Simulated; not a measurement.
# Collinear magnetic orders of YTiO3, part 2 of 3

Aim: find out whether YTiO3 carries moments, and which collinear order costs least.

Plane-wave spin-polarised DFT; first run at PBEsol with U = 3 eV on Ti d; each input names its own settings.

So far, largest site moment (μB): step 2 (start 1: ferro ++++) 0.668; step 3 (run 2 (antiferro ++−−)) 0.660.

## Step 4: Order 3, typed as antiferro +−−+

Level of this step: PBEsol with U = 3 eV on Ti d; plane-wave spin-polarised DFT, collinear, default PAW files, self-consistent single point.

A self-consistent run from these starting moments shows which magnetic state they lead to.

To compare like with like, the orbital state of the lowest run so far is carried over.

File input.yaml:

```yaml
crystal:
  lattice:
    - [5.6901, 0.0, 0.0]
    - [0.0, 7.613, 0.0]
    - [0.0, 0.0, 5.3381]
  atoms:
    - { symbol: "Y", position: [0.07339, 0.25, 0.97895] }
    - { symbol: "Y", position: [0.42661, 0.75, 0.47895] }
    - { symbol: "Y", position: [0.57339, 0.25, 0.52105] }
    - { symbol: "Y", position: [0.92661, 0.75, 0.02105] }
    - { symbol: Ti, position: [0.5, 0.0, 0.0], spin: 1.0 }
    - { symbol: Ti, position: [0.0, 0.0, 0.5], spin: -1.0 }
    - { symbol: Ti, position: [0.0, 0.5, 0.5], spin: -1.0 }
    - { symbol: Ti, position: [0.5, 0.5, 0.0], spin: 1.0 }
    - { symbol: O, position: [0.45736, 0.25, 0.1209] }
    - { symbol: O, position: [0.04264, 0.75, 0.6209] }
    - { symbol: O, position: [0.95736, 0.25, 0.3791] }
    - { symbol: O, position: [0.54264, 0.75, 0.8791] }
    - { symbol: O, position: [0.30942, 0.05824, 0.69031] }
    - { symbol: O, position: [0.19058, 0.94176, 0.19031] }
    - { symbol: O, position: [0.80942, 0.44176, 0.80969] }
    - { symbol: O, position: [0.69058, 0.55824, 0.30969] }
    - { symbol: O, position: [0.69058, 0.94176, 0.30969] }
    - { symbol: O, position: [0.80942, 0.05824, 0.80969] }
    - { symbol: O, position: [0.19058, 0.55824, 0.19031] }
    - { symbol: O, position: [0.30942, 0.44176, 0.69031] }
magnetization:
  spin_polarized: true
kpoints:
  mp_grid: { grid: [6, 4, 6] }
hamiltonian:
  xc: pbesol
  hubbard:
    occupation_matrices:
      a4_more:
        matrix:
          - [0.2355, -0.0138, 0.1403, -0.1115, 0.1459]
          - [-0.0138, 0.2204, 0.044, -0.0444, 0.0767]
          - [0.1403, 0.044, 0.359, -0.1847, 0.2228]
          - [-0.1115, -0.0444, -0.1847, 0.4641, -0.2507]
          - [0.1459, 0.0767, 0.2228, -0.2507, 0.3815]
      a4_less:
        matrix:
          - [0.1327, -0.0449, 0.0212, 0.0292, 0.0001]
          - [-0.0449, 0.1848, -0.0114, 0.0104, 0.0263]
          - [0.0212, -0.0114, 0.1289, 0.0515, 0.0005]
          - [0.0292, 0.0104, 0.0515, 0.1702, 0.0203]
          - [0.0001, 0.0263, 0.0005, 0.0203, 0.106]
      a5_more:
        matrix:
          - [0.2355, 0.0138, -0.1403, -0.1115, 0.1459]
          - [0.0138, 0.2204, 0.044, 0.0444, -0.0767]
          - [-0.1403, 0.044, 0.359, 0.1847, -0.2228]
          - [-0.1115, 0.0444, 0.1847, 0.4641, -0.2507]
          - [0.1459, -0.0767, -0.2228, -0.2507, 0.3815]
      a5_less:
        matrix:
          - [0.1327, 0.0449, -0.0212, 0.0292, 0.0001]
          - [0.0449, 0.1848, -0.0114, -0.0104, -0.0263]
          - [-0.0212, -0.0114, 0.1289, -0.0515, -0.0005]
          - [0.0292, -0.0104, -0.0515, 0.1702, 0.0203]
          - [0.0001, -0.0263, -0.0005, 0.0203, 0.106]
      a6_more:
        matrix:
          - [0.2355, 0.0138, 0.1403, -0.1115, -0.1459]
          - [0.0138, 0.2204, -0.044, 0.0444, 0.0767]
          - [0.1403, -0.044, 0.359, -0.1847, -0.2228]
          - [-0.1115, 0.0444, -0.1847, 0.4641, 0.2507]
          - [-0.1459, 0.0767, -0.2228, 0.2507, 0.3815]
      a6_less:
        matrix:
          - [0.1327, 0.0449, 0.0212, 0.0292, -0.0001]
          - [0.0449, 0.1848, 0.0114, -0.0104, 0.0263]
          - [0.0212, 0.0114, 0.1289, 0.0515, -0.0005]
          - [0.0292, -0.0104, 0.0515, 0.1702, -0.0203]
          - [-0.0001, 0.0263, -0.0005, -0.0203, 0.106]
      a7_more:
        matrix:
          - [0.2355, -0.0138, -0.1403, -0.1115, -0.1459]
          - [-0.0138, 0.2204, -0.044, -0.0444, -0.0767]
          - [-0.1403, -0.044, 0.359, 0.1847, 0.2228]
          - [-0.1115, -0.0444, 0.1847, 0.4641, 0.2507]
          - [-0.1459, -0.0767, 0.2228, 0.2507, 0.3815]
      a7_less:
        matrix:
          - [0.1327, -0.0449, -0.0212, 0.0292, -0.0001]
          - [-0.0449, 0.1848, 0.0114, 0.0104, -0.0263]
          - [-0.0212, 0.0114, 0.1289, -0.0515, 0.0005]
          - [0.0292, 0.0104, -0.0515, 0.1702, -0.0203]
          - [-0.0001, -0.0263, 0.0005, -0.0203, 0.106]
    sites:
      - { site: 4, l: d, u_eff: 3.0, starting_ns: [{ spin: up, occupation_matrix: a4_more }, { spin: down, occupation_matrix: a4_less }] }
      - { site: 5, l: d, u_eff: 3.0, starting_ns: [{ spin: up, occupation_matrix: a5_less }, { spin: down, occupation_matrix: a5_more }] }
      - { site: 6, l: d, u_eff: 3.0, starting_ns: [{ spin: up, occupation_matrix: a6_less }, { spin: down, occupation_matrix: a6_more }] }
      - { site: 7, l: d, u_eff: 3.0, starting_ns: [{ spin: up, occupation_matrix: a7_more }, { spin: down, occupation_matrix: a7_less }] }
    projectors: ortho-atomic
scf:
  occupations: { method: fermi_dirac, width: 0.02 }
  lower_state_search: "off"
checkpoint:
  write: ground.run
  compress: false
  write_wavefunctions: false
  write_every: 100000
```

Launch:

```
$ dft run input.yaml --threads 32 --pin off --max-ram 92160MiB --backend cuda --events-out ev --progress --plain --runs-dir out --max-vram 78GiB
```

Numbers of over 12 decimals in the logs are rounded to 6 here.

What it wrote:

```text
[...]
GPU FFT provider: cuFFT
GPU libraries: cuBLAS 13.8.1, cuFFT 12.4.0, cuSOLVER 12.3.2
[...]
Crystal: 20 atoms, lattice volume = 231.240 Å³
Basis set: ecut = 420 eV, 4483 PW (Γ)
Bands: 104, of which v1, the nominal top of the filled ones, is band 82 counted from 1 (81 counted from 0)
Symmetry: 4 space group operations
[...]
k-points: 60 of 144
[...]
Free energy (F): -31832.805203 eV
[...]
Internal energy: -31832.805203 eV  (E = F + TS)
E sigma→0 (E₀):  -31832.805203 eV
Fermi energy:    13.573510 eV
[...]
--- Specified on-site occupations, and those of the state reported ---
  electrons in the specified blocks: 9.5324 specified, 9.5215 found
[...]
Occupation matrices written to <dir>
[key lines of the parts left out:]
SCF converged after 18 iterations
Magnetization: 0.0000 μB (82.0000 up, 82.0000 down)
```

Elapsed: 3.5 s, on 1 × NVIDIA GB200 with 32 threads of Arm Neoverse V2, shared host; peak memory 1.6 GiB; 13 s of CPU time.

Site moment by atom:

```
atom  site moment (μB)
  Y1            -0.003
  Y2             0.003
  Y3             0.003
  Y4            -0.003
 Ti5             0.639
 Ti6            -0.639
 Ti7            -0.639
 Ti8             0.639
  O9            -0.008
 O10             0.008
 O11             0.008
 O12            -0.008
 O13            -0.004
 O14             0.004
 O15             0.004
 O16            -0.004
 O17            -0.004
 O18             0.004
 O19             0.004
 O20            -0.004
```

The run ends antiferromagnetic, with moments up to 0.639 μB, 2.20 meV an atom above the first run in free energy.

## Step 5: Order 4, typed as antiferro q=(1/2,0,0) +−+−−+−+

Wavevectors q are in fractions of the reciprocal vectors of the first cell as typed.

The shells start from the occupation matrices of the lowest run so far, in the hope that the orders share one orbital state.

This order needs a doubled cell of 40 atoms.

File input.yaml:

```yaml
crystal:
  lattice:
    - [11.3802, 0.0, 0.0]
    - [0.0, 7.613, 0.0]
    - [0.0, 0.0, 5.3381]
  atoms:
    - { symbol: "Y", position: [0.036695, 0.25, 0.97895] }
    - { symbol: "Y", position: [0.536695, 0.25, 0.97895] }
    - { symbol: "Y", position: [0.213305, 0.75, 0.47895] }
    - { symbol: "Y", position: [0.713305, 0.75, 0.47895] }
    - { symbol: "Y", position: [0.286695, 0.25, 0.52105] }
    - { symbol: "Y", position: [0.786695, 0.25, 0.52105] }
    - { symbol: "Y", position: [0.463305, 0.75, 0.02105] }
    - { symbol: "Y", position: [0.963305, 0.75, 0.02105] }
    - { symbol: Ti, position: [0.25, 0.0, 0.0], spin: 1.0 }
    - { symbol: Ti, position: [0.75, 0.0, 0.0], spin: -1.0 }
    - { symbol: Ti, position: [0.0, 0.0, 0.5], spin: 1.0 }
    - { symbol: Ti, position: [0.5, 0.0, 0.5], spin: -1.0 }
    - { symbol: Ti, position: [0.0, 0.5, 0.5], spin: -1.0 }
    - { symbol: Ti, position: [0.5, 0.5, 0.5], spin: 1.0 }
    - { symbol: Ti, position: [0.25, 0.5, 0.0], spin: -1.0 }
    - { symbol: Ti, position: [0.75, 0.5, 0.0], spin: 1.0 }
    - { symbol: O, position: [0.22868, 0.25, 0.1209] }
    - { symbol: O, position: [0.72868, 0.25, 0.1209] }
    - { symbol: O, position: [0.02132, 0.75, 0.6209] }
    - { symbol: O, position: [0.52132, 0.75, 0.6209] }
    - { symbol: O, position: [0.47868, 0.25, 0.3791] }
    - { symbol: O, position: [0.97868, 0.25, 0.3791] }
    - { symbol: O, position: [0.27132, 0.75, 0.8791] }
    - { symbol: O, position: [0.77132, 0.75, 0.8791] }
    - { symbol: O, position: [0.15471, 0.05824, 0.69031] }
    - { symbol: O, position: [0.65471, 0.05824, 0.69031] }
    - { symbol: O, position: [0.09529, 0.94176, 0.19031] }
    - { symbol: O, position: [0.59529, 0.94176, 0.19031] }
    - { symbol: O, position: [0.40471, 0.44176, 0.80969] }
    - { symbol: O, position: [0.90471, 0.44176, 0.80969] }
    - { symbol: O, position: [0.34529, 0.55824, 0.30969] }
    - { symbol: O, position: [0.84529, 0.55824, 0.30969] }
    - { symbol: O, position: [0.34529, 0.94176, 0.30969] }
    - { symbol: O, position: [0.84529, 0.94176, 0.30969] }
    - { symbol: O, position: [0.40471, 0.05824, 0.80969] }
    - { symbol: O, position: [0.90471, 0.05824, 0.80969] }
    - { symbol: O, position: [0.09529, 0.55824, 0.19031] }
    - { symbol: O, position: [0.59529, 0.55824, 0.19031] }
    - { symbol: O, position: [0.15471, 0.44176, 0.69031] }
    - { symbol: O, position: [0.65471, 0.44176, 0.69031] }
magnetization:
  spin_polarized: true
kpoints:
  mp_grid: { grid: [3, 4, 6] }
hamiltonian:
  xc: pbesol
  hubbard:
    occupation_matrices:
      a4_more:
        matrix:
          - [0.2355, -0.0138, 0.1403, -0.1115, 0.1459]
          - [-0.0138, 0.2204, 0.044, -0.0444, 0.0767]
          - [0.1403, 0.044, 0.359, -0.1847, 0.2228]
          - [-0.1115, -0.0444, -0.1847, 0.4641, -0.2507]
          - [0.1459, 0.0767, 0.2228, -0.2507, 0.3815]
      a4_less:
        matrix:
          - [0.1327, -0.0449, 0.0212, 0.0292, 0.0001]
          - [-0.0449, 0.1848, -0.0114, 0.0104, 0.0263]
          - [0.0212, -0.0114, 0.1289, 0.0515, 0.0005]
          - [0.0292, 0.0104, 0.0515, 0.1702, 0.0203]
          - [0.0001, 0.0263, 0.0005, 0.0203, 0.106]
      a5_more:
        matrix:
          - [0.2355, 0.0138, -0.1403, -0.1115, 0.1459]
          - [0.0138, 0.2204, 0.044, 0.0444, -0.0767]
          - [-0.1403, 0.044, 0.359, 0.1847, -0.2228]
          - [-0.1115, 0.0444, 0.1847, 0.4641, -0.2507]
          - [0.1459, -0.0767, -0.2228, -0.2507, 0.3815]
      a5_less:
        matrix:
          - [0.1327, 0.0449, -0.0212, 0.0292, 0.0001]
          - [0.0449, 0.1848, -0.0114, -0.0104, -0.0263]
          - [-0.0212, -0.0114, 0.1289, -0.0515, -0.0005]
          - [0.0292, -0.0104, -0.0515, 0.1702, 0.0203]
          - [0.0001, -0.0263, -0.0005, 0.0203, 0.106]
      a6_more:
        matrix:
          - [0.2355, 0.0138, 0.1403, -0.1115, -0.1459]
          - [0.0138, 0.2204, -0.044, 0.0444, 0.0767]
          - [0.1403, -0.044, 0.359, -0.1847, -0.2228]
          - [-0.1115, 0.0444, -0.1847, 0.4641, 0.2507]
          - [-0.1459, 0.0767, -0.2228, 0.2507, 0.3815]
      a6_less:
        matrix:
          - [0.1327, 0.0449, 0.0212, 0.0292, -0.0001]
          - [0.0449, 0.1848, 0.0114, -0.0104, 0.0263]
          - [0.0212, 0.0114, 0.1289, 0.0515, -0.0005]
          - [0.0292, -0.0104, 0.0515, 0.1702, -0.0203]
          - [-0.0001, 0.0263, -0.0005, -0.0203, 0.106]
      a7_more:
        matrix:
          - [0.2355, -0.0138, -0.1403, -0.1115, -0.1459]
          - [-0.0138, 0.2204, -0.044, -0.0444, -0.0767]
          - [-0.1403, -0.044, 0.359, 0.1847, 0.2228]
          - [-0.1115, -0.0444, 0.1847, 0.4641, 0.2507]
          - [-0.1459, -0.0767, 0.2228, 0.2507, 0.3815]
      a7_less:
        matrix:
          - [0.1327, -0.0449, -0.0212, 0.0292, -0.0001]
          - [-0.0449, 0.1848, 0.0114, 0.0104, -0.0263]
          - [-0.0212, 0.0114, 0.1289, -0.0515, 0.0005]
          - [0.0292, 0.0104, -0.0515, 0.1702, -0.0203]
          - [-0.0001, -0.0263, 0.0005, -0.0203, 0.106]
    sites:
      - { site: 8, l: d, u_eff: 3.0, starting_ns: [{ spin: up, occupation_matrix: a4_more }, { spin: down, occupation_matrix: a4_less }] }
      - { site: 9, l: d, u_eff: 3.0, starting_ns: [{ spin: up, occupation_matrix: a4_less }, { spin: down, occupation_matrix: a4_more }] }
      - { site: 10, l: d, u_eff: 3.0, starting_ns: [{ spin: up, occupation_matrix: a5_more }, { spin: down, occupation_matrix: a5_less }] }
      - { site: 11, l: d, u_eff: 3.0, starting_ns: [{ spin: up, occupation_matrix: a5_less }, { spin: down, occupation_matrix: a5_more }] }
      - { site: 12, l: d, u_eff: 3.0, starting_ns: [{ spin: up, occupation_matrix: a6_less }, { spin: down, occupation_matrix: a6_more }] }
      - { site: 13, l: d, u_eff: 3.0, starting_ns: [{ spin: up, occupation_matrix: a6_more }, { spin: down, occupation_matrix: a6_less }] }
      - { site: 14, l: d, u_eff: 3.0, starting_ns: [{ spin: up, occupation_matrix: a7_less }, { spin: down, occupation_matrix: a7_more }] }
      - { site: 15, l: d, u_eff: 3.0, starting_ns: [{ spin: up, occupation_matrix: a7_more }, { spin: down, occupation_matrix: a7_less }] }
    projectors: ortho-atomic
scf:
  occupations: { method: fermi_dirac, width: 0.02 }
  lower_state_search: "off"
checkpoint:
  write: ground.run
  compress: false
  write_wavefunctions: false
  write_every: 100000
```

What it wrote:

```text
[...]
Crystal: 40 atoms, lattice volume = 462.479 Å³
Basis set: ecut = 420 eV, 8979 PW (Γ)
Bands: 208, of which v1, the nominal top of the filled ones, is band 164 counted from 1 (163 counted from 0)
Symmetry: 4 space group operations
[...]
k-points: 24 of 72 (time reversal used)
[...]
Free energy (F): -63665.623402 eV
[...]
Internal energy: -63665.623402 eV  (E = F + TS)
E sigma→0 (E₀):  -63665.623402 eV
Fermi energy:    13.597374 eV
[...]
--- Specified on-site occupations, and those of the state reported ---
  electrons in the specified blocks: 19.0648 specified, 19.0503 found
[...]
and 8 further, of a largest change up to 0.0104
Occupation matrices written to <dir>
[key lines of the parts left out:]
SCF converged after 18 iterations
Magnetization: 0.0000 μB (164.0000 up, 164.0000 down)
```

Wall time 5.7 s (1 × NVIDIA GB200 with 32 threads); peak memory 2 GiB.

The run ends antiferromagnetic, with moments up to 0.646 μB, 1.88 meV an atom above the first run in free energy.

(Part 2 of 3 ends here.)

[Logs and program files are shortened in this print: banners, set-up blocks, solver, clock and traceback lines can be left out without a mark of their own.]

[Logs are printed without paths, hosts, clocks, repeated set-up lines and the standing remarks that a program may print on its own settings, such as how far it seeks lower states.]

[Hosts, paths, dates, database ids (printed as entryN), source tags and the programs' standing remarks are cut or masked in the printed files.]

[Where a cell is said to come from a database of computed structures, the database is the Materials Project.]
